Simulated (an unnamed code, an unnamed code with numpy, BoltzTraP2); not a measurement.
# MnI2: band edges, effective masses and transport, part 3 of 5

How do electrons and holes move in MnI2? Find the band edges, their curvature and the transport coefficients against doping.

unnamed code; DFT PBEsol, scalar-relativistic, plane waves, PAW.

So far, gap on the ground-state mesh (eV): step 2 (a first look on a coarse mesh) 1.10; step 3 (the cell as tabulated) 1.05.

The database entry behind the starting cell has ideal inner coordinates that were not refined, so it need not match the best structure at ambient conditions.

### 5. Curvature at the band edges

The curvature is taken from levels at small steps around each extremum, in 13 directions and at two step lengths.

The input, input.yaml:

```yaml
crystal:
  lattice:
    - [4.1600001849, 0.0, 0.0]
    - [-2.0800000925, 3.6026658399, 0.0]
    - [0.0, 0.0, 6.82]
  atoms:
    - { symbol: Mn, position: [0.0, 0.0, 0.0], spin: 4.88 }
    - { symbol: I, position: [0.3333333333, 0.6666666667, 0.2342770338], spin: 0.11 }
    - { symbol: I, position: [0.6666666667, 0.3333333333, 0.7657229662], spin: 0.11 }
kpoints:
  mp_grid: { grid: [9, 9, 4] }
hamiltonian:
  xc: pbesol
scf:
  occupations: { method: gaussian, width: 0.01 }
  n_extra_bands: 9
output:
  eigenvalues: true
  populations: true
  eigenstates:
    kpoints:
      - [0.0, -0.5, 0.0]
      - [0.005296677, -0.502648338, 0.0]
      - [0.0, -0.495412943, 0.0]
      - [0.0, -0.5, 0.008683494]
      - [0.003745316, -0.498629119, 0.0]
      - [0.003745316, -0.505116197, 0.0]
      - [0.003745316, -0.501872658, 0.006140157]
      - [0.003745316, -0.501872658, -0.006140157]
      [... 257 more points cut here ...]
magnetization:
  spin_polarized: true
checkpoint:
  read: start.run
  write: ck
  compress: false
  write_wavefunctions: false
  write_every: 100000
```

On the command line:

```
> dft run input.yaml --threads 2 --pin off --max-ram 5120MiB --backend cpu --events-out ev --progress --plain --runs-dir out
```

Numbers of over 12 decimals in the logs are rounded to 6 here.

Log:

```text
[...]
Crystal: 3 atoms, lattice volume = 102.212 Å³
Basis set: ecut = 420 eV, 1973 PW (Γ)
Bands: 34, of which v1, the nominal top of the filled ones, is band 25 counted from 1 (24 counted from 0)
Symmetry: 12 space group operations
[...]
k-points: 43 of 324
[...]
SCF iter   3: F=-18734.334710 eV  HF=-18734.334710 eV  |F-HF|=5.09e-11  |Δ(HF+E_count)|=  2.91e-11  Δρ=1.27e-7 (↑1.27e-7 ↓1.25e-7)  dr2=5.41e-11  dr2_m=9.49e-13  M=5.000 μB ∫|m|=5.000 μB  ethr=1.00e-12  ⟨swp⟩=1.0  Hψ=6192  notcnv=0
SCF 1 converged in 3 iterations: F = -18734.334710 eV  dr2 = 5.41e-11
[...]
SCF converged after 3 iterations
Magnetization: 5.0000 μB (27.0000 up, 22.0000 down)
Absolute magnetization: 5.0005 μB (∫|ρ↑−ρ↓|, with the PAW one-centre terms)
[...]
Per-site moments (μB) at R_I (Å): [(4.431823, 1.189932), (0.104539, 1.189932), (0.104539, 1.189932)]
Free energy (F): -18734.334710 eV
[...]
Internal energy: -18734.334710 eV  (E = F + TS)
E sigma→0 (E₀):  -18734.334710 eV
Fermi energy:    7.018428 eV
[...]
--- Band table (eV; the first three rows and the last of 86) ---
  k-point 0 ↑: bands = [... 21 lower, 4.1484, 5.4059, 5.4059, 5.6050, 6.3934, 6.3934, 9.1903, 10.1752, ... 5 higher]
  k-point 1 ↑: bands = [... 21 lower, 4.1538, 4.9886, 5.3601, 5.3601, 6.4462, 6.4462, 9.7724, 10.2450, ... 5 higher]
  k-point 2 ↑: bands = [... 21 lower, 4.2098, 4.3087, 5.3178, 5.3178, 6.4957, 6.4957, 10.2932, 10.3361, ... 5 higher]
  k-point 42 ↓: bands = [... 21 lower, 4.7147, 7.9912, 8.1700, 8.1700, 8.8447, 8.8447, 11.6361, 12.0593, ... 5 higher]
--- Löwdin populations: 3 sites ---
  site symbol       q [e]    m [muB]
     0     Mn     14.0394     4.5943
     1      I     17.3797     0.1819
     2      I     17.3797     0.1819
  spilling = 0.004105 (of n_electrons = 49.000000)
```

Wall time 9.5 s (2 threads of AMD EPYC 9R45, shared host); peak memory 1 GiB.

Numbers from this step:

```yaml
gap: 1.036 eV
least_direct_gap_at_the_extrema: 1.149 eV
```

Principal masses from central differences at 0.008 and 0.03 1/Å; none where several bands meet, where no mass tensor could be fitted or where the gap at the point is too small for a parabola. Band extrema:

```
      band  point  k1    k2    k3  valleys in the zone  degeneracy  E - E_VBM (eV)  direct gap there (eV)  m1 (m_e)  m2 (m_e)  m3 (m_e)  DOS mass of one valley (m_e)  conductivity mass (m_e)  non-parabolicity (1/eV)
conduction      M   0  -0.5     0                    3           1           1.036                  1.149     0.457      3.77      21.3                          3.32                      1.2                        -
conduction      L   0  -0.5  -0.5                    3           1           1.044                  1.374         -         -         -                             -                        -                        -
conduction      A   0     0  -0.5                    1           2           1.296                  1.296         -         -         -                             -                        -                        -
   valence      A   0     0  -0.5                    1           2               0                  1.296         -         -         -                             -                        -                        -
   valence      M   0  -0.5     0                    3           1         -0.1124                  1.149         -         -         -                             -                        -                        -
```

Cartesian directions of the cell. Directional masses, by row:

```
      band  point  branch from the edge  offset from the edge (eV)  m along 100 (m_e)  m along 010 (m_e)  m along 001 (m_e)  m along 110 (m_e)  m along 101 (m_e)  m along 011 (m_e)  m along 111 (m_e)
conduction      M                     1                          0              0.456               3.75               20.6              0.817              0.897               6.06               1.19
conduction      L                     1                          0              0.573               5.13                  -               1.03               1.15               10.9               1.56
conduction      A                     1                          0               2.69               2.86               59.6               2.77               5.22               6.19               3.76
conduction      A                     2                          0               1.14               1.11               59.6               1.13               2.19               2.06               1.71
   valence      A                     1                          0               1.43               1.44               3.43               1.44               2.34               5.92               1.34
   valence      A                     2                          0              0.271              0.271               3.43              0.271              0.485              0.431              0.421
   valence      M                     1                          0              0.299               38.4               1.53              0.595              0.501                4.4               0.79
```

Band alignment, in eV, zero at the valence-band maximum:

```
              energy (eV)
conduction M         1.04
conduction L         1.04
conduction A         1.30
conduction A         1.30
   valence A         0.00
   valence A         0.00
   valence M        -0.11
```

The refined gap is 1.036 eV, 9 meV under the value on the ground-state mesh, which misses an extremum. Spin–orbit coupling is left out, and with these heavy atoms it can move the edges and change the masses.

### 6. Boltzmann transport at constant relaxation time

The bands are interpolated by star functions and summed on a fine mesh. With rigid bands and one relaxation time τ, the Seebeck coefficient is free of τ and the conductivities scale with it.

This step: DFT PBEsol, scalar-relativistic, plane waves, PAW (unnamed code with numpy post-processing).

This step gave:

* hole density-of-states mass at 300 K: 2 m_e, all valleys
* electron density-of-states mass at 300 K: 5.34 m_e, all valleys; rough where light
* gap used: 1.036 eV

(Continued in part 4 of 5.)

[Launcher and loader lines and one remark on files are left out of these logs.]

[Logs are printed without paths, hosts, clocks, repeated set-up lines and the standing remarks that a program may print on its own settings, such as how far it seeks lower states.]

[Hosts, paths, dates, database ids (printed as entryN), source tags and the programs' standing remarks are cut or masked in the printed files.]
